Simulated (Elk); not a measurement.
# LiF: the rise of the dielectric function over the RPA from a bootstrap long-range kernel

Lithium fluoride in its rock-salt phase transmits far into the vacuum ultraviolet, and its refractive index there sets the reflection loss of a window. The random-phase approximation (RPA) leaves out the attraction between the excited electron and its hole, which raises the index. How much does a kernel $-\alpha/q^2$, with $\alpha$ fixed by the bootstrap condition, add to the dielectric function at zero frequency and at a photon energy below the absorption edge? Zero frequency here means the electronic response with the ions held still.

| quantity | symbol | value | unit | origin |
| --- | --- | --- | --- | --- |
| origin of the cell | $\text{cell}$ | measured (diffraction) | – | structure |
| k-point mesh of the calculation | $\mathbf{k}$ | 14×14×14 | – | setting of the run |
| Lorentzian broadening of the spectrum | $\eta$ | 0.1 | eV | setting of the run |
| least direct gap on the mesh, scissors shift included | $E_g^{dir}$ | 12.70 | eV | computed [1] |
| scissors shift in both calculations | $\Delta$ | 0 | eV | chosen condition |
| static RPA dielectric constant with local fields | $\varepsilon_{RPA}(0)$ | 1.559 | – | computed [2] |
| photon energy below the edge | $E_b$ | 8.906 | eV | chosen condition |
| RPA ε₁ there | $\varepsilon_{RPA}(E_b)$ | 1.697 | – | computed [2] |
| static constant without local fields (independent particles) | $\varepsilon_{IP}(0)$ | 1.622 | – | computed [2] |

[1] Computed: Elk 11.2.3, DFT, mBJ, all-electron APW+lo, Dirac cores, scalar-relativistic bands, ground state.

[2] Computed: Elk 11.2.3, DFT, mBJ, all-electron APW+lo, Dirac cores, scalar-relativistic bands, linear-response TDDFT, optical limit.

## A student's solution (contains a mistake)

*With $x=1.559-1=0.5590$ and $x_0=1.622-1=0.6220$, the bootstrap quadratic gives $\varepsilon(0)=2.011$, and $\alpha=4\pi/(2.011\times0.6220)=10.0$. At 8.906 eV,*

$$\varepsilon(E_b)=1+\frac{1.697-1}{1-10.0\times(1.697-1)}=0.8832$$

*So the kernel raises the dielectric function at zero frequency and lowers it below the edge.*

## Tutor: where it went wrong

The static part is right. In the last line the $4\pi$ of the Coulomb potential is missing: the kernel must be measured against $v_0=4\pi/q^2$, and $f_{xc}/v_0=-\alpha/4\pi$.

Two checks would have caught it. In a transparent region $\varepsilon_1$ rises with photon energy, so a value below the static one is impossible. And the same formula, given the static $x$, should return 2.011. Instead its denominator is negative already at zero frequency. At a finite energy a negative denominator could mean that an exciton line has been passed; at zero frequency it means that the static response diverged at some weaker coupling, an instability of the ground state.

## The derivation

In atomic units, with matrices in the reciprocal-lattice vectors $\mathbf G$, the density response obeys $\chi=\chi_0+\chi_0(v+f_{xc})\chi$. Let $\bar v$ be $v$ without its long-range term $v_0$, and define

$$\bar\chi=\chi_0+\chi_0(\bar v+f_{xc})\bar\chi$$

Restoring $v_0$, which acts on the head ($\mathbf G=\mathbf G'=0$) alone, gives $\chi_{00}=\bar\chi_{00}+\bar\chi_{00}v_0\chi_{00}$. The macroscopic constant is therefore

$$\varepsilon=\frac{1}{1+v_0\chi_{00}}=1-v_0\bar\chi_{00}$$

Without $f_{xc}$ the same equation defines $\bar\chi^{RPA}$, and eliminating $\chi_0$ leaves $\bar\chi=\bar\chi^{RPA}+\bar\chi^{RPA}f_{xc}\bar\chi$. Now comes the first approximation: $f_{xc}=-\alpha/q^2$ acts on the head only. The sums over $\mathbf G$ then reduce to one term:

$$\frac{1}{\bar\chi_{00}}=\frac{1}{\bar\chi^{RPA}_{00}}-f_{xc}$$

Inserting $\bar\chi^{RPA}_{00}=-(q^2/4\pi)(\varepsilon_{RPA}-1)$ gives

$$\varepsilon-1=\frac{\varepsilon_{RPA}-1}{1-\frac{\alpha}{4\pi}(\varepsilon_{RPA}-1)}$$

The second approximation is the bootstrap, $f_{xc}=\varepsilon^{-1}(0)/\chi_0(0)$, kept the same at all frequencies. Since $\chi_0(0)=-(q^2/4\pi)x_0$, where $x_0$ is the independent-particle susceptibility,

$$\alpha=\frac{4\pi}{\varepsilon(0)\,x_0}$$

Putting this into the static formula and multiplying out $(\varepsilon-1)(x_0\varepsilon-x)=x\,x_0\,\varepsilon$ yields

$$x_0\varepsilon^2-b\,\varepsilon+x=0,\qquad b=x+x_0+x\,x_0$$

The product of the roots is $x/x_0$, below one here, so only the larger root can exceed one. If local fields are ignored in the kernel, $x_0\approx x$ and the equation becomes $(\varepsilon-1)^2=\varepsilon x$.

## The working redone

The shortcut $x_0\approx x$ gives

$$\varepsilon^{(1)}(0)=1+\frac{0.5590}{2}+\sqrt{\frac{0.5590^2}{4}+0.5590}=2.078$$

Keeping $x_0$:

$$b=0.5590+0.6220+0.5590\times0.6220=1.529$$

$$\sqrt{1.529^2-4\times0.5590\times0.6220}=0.9732$$

$$\varepsilon(0)=\frac{1.529+0.9732}{2\times0.6220}=2.011$$

The static rise is $\delta\varepsilon=2.011-1.559=0.452$. The kernel strength, a pure number in atomic units, is

$$\alpha=\frac{4\pi}{2.011\times0.6220}=10.0$$

At 8.906 eV, with the $4\pi$ in place,

$$\frac{\alpha}{4\pi}(\varepsilon_{RPA}-1)=\frac{10.0\times0.697}{4\pi}=0.5547$$

$$\varepsilon(E_b)=1+\frac{0.697}{1-0.5547}=1+\frac{0.697}{0.4453}=2.565$$

The rise there is $2.565-1.697=0.868$, nearly twice the static one, and the index is $n=\sqrt{2.565}=1.602$.

A bound exciton appears where the denominator vanishes, which needs

$$\varepsilon_c=1+\frac{4\pi}{10.0}=2.26$$

The RPA value at 8.906 eV is only 1.697, so the model has no exciton line up to that energy.

| step | symbol | value | unit |
| --- | --- | --- | --- |
| static RPA susceptibility | $x$ | 0.5590 | – |
| independent-particle susceptibility | $x_0$ | 0.6220 | – |
| static constant, bootstrap with ε₀ ≈ ε_RPA | $\varepsilon^{(1)}(0)$ | 2.078 | – |
| linear coefficient of the quadratic | $b$ | 1.529 | – |
| static constant, bootstrap with ε₀ kept | $\varepsilon(0)$ | 2.011 | – |
| strength of the kernel | $\alpha$ | 10.0 | – |
| rise over the RPA | $\delta\varepsilon$ | 0.452 | – |
| ε₁ at the chosen energy with the kernel | $\varepsilon(E_b)$ | 2.565 | – |
| refractive index there | $n(E_b)$ | 1.602 | – |
| RPA ε₁ needed for a bound exciton | $\varepsilon_c$ | 2.26 | – |

## How far the closed form holds

| quantity | estimate | reference | unit | estimate less reference |
| --- | --- | --- | --- | --- |
| static constant, against the full matrix solution with the kernel on all reciprocal-lattice vectors | 2.011 | 1.963 (a) | – | +0.048 (+2.4 %) |
| static constant with ε₀ ≈ ε_RPA, same reference | 2.078 | 1.963 (a) | – | +0.11 (+5.9 %) |
| rise over the RPA | 0.452 | 0.404 (a) | – | +0.0480 (+11.9 %) |
| ε₁ below the edge | 2.565 | 2.431 (a) | – | +0.13 (+5.5 %) |

(a) Full calculation, as in [2].

The reference is a calculation with the same RPA input and the same kind of kernel. The comparison therefore tests the restriction to the head, not the kernel against nature.

The closed form is too high throughout. It leaves out the kernel on finite $\mathbf G$, and the obvious part of that omission has the wrong sign: there the kernel weakens the local fields, which would raise the full result. The elements joining the head to finite $\mathbf G$ work the other way, as can be argued to first order.

Split the Coulomb factors symmetrically, so that $\varepsilon^{-1}=1+\chi$, $f_{xc}=-\varepsilon^{-1}/x_0$ and $\bar\chi_{00}=-(\varepsilon-1)$. Restoring $v_0$ gives $\chi_{0G}=\bar\chi_{0G}/\varepsilon$. With $S=\sum_{G\neq0}|\bar\chi_{0G}|^2$, the joining elements change $\bar\chi_{00}$ by

$$+\frac{2(\varepsilon-1)}{\varepsilon}\,\frac{S}{x_0}$$

The elements between finite $\mathbf G$ contribute a negative amount no larger than $S/x_0$, because the static $\chi$ has no positive eigenvalues. For $\varepsilon(0)=2.011$ the factor $2(\varepsilon-1)/\varepsilon$ is just above one. To this order the joining elements therefore win, $\bar\chi_{00}$ becomes less negative, and $\varepsilon$ falls. On this argument the small static miss is what remains of two opposed corrections.

The larger miss at 8.906 eV follows mostly from the static one. From $1/(\varepsilon-1)=1/x-\alpha/4\pi$, with $x$ taken at the photon energy, an error in the effective kernel strength enters $\varepsilon$ multiplied by $(\varepsilon-1)^2$. That factor is roughly two and a half times larger at 8.906 eV than at zero frequency.

The shortcut does worse because it puts the smaller $x$ in the kernel's denominator and so makes $\alpha$ too strong.

Nearer the edge the model itself gives way. LiF is known for a strongly bound exciton, and one static $\alpha$ can move strength to lower energy but can't produce a series of bound states.

## Use for a window

At normal incidence, continuity of the fields gives $1+r=t$ and $1-r=nt$, so the reflected fraction is $r^2=[(n-1)/(n+1)]^2$, here roughly 5 % per face. The 5.5 % excess in $\varepsilon$ is a little under 3 % in $n$ and changes this loss by about a tenth of itself, or roughly 0.6 percentage points of the light. That is the cost of restricting the kernel to the head, and a first transmission budget can bear it. How well the kernel itself describes the crystal is a separate question, so the design of a lens or prism needs the measured dispersion.

Measured cost of this study's runs, whether or not they are used above (Elk, mBJ, LAPW, LiF, 2 atoms, k-mesh 14×14×14), all on 4 threads of Arm Neoverse V2, shared host:

| run | local-field cutoff | runs | wall time |
| --- | --- | --- | --- |
| SCF | – | 1 | 20 s |
| – | 2.2 1/bohr | 2 | 80 s each |

[Starting structures of one or more of these runs were taken from the Crystallography Open Database.]
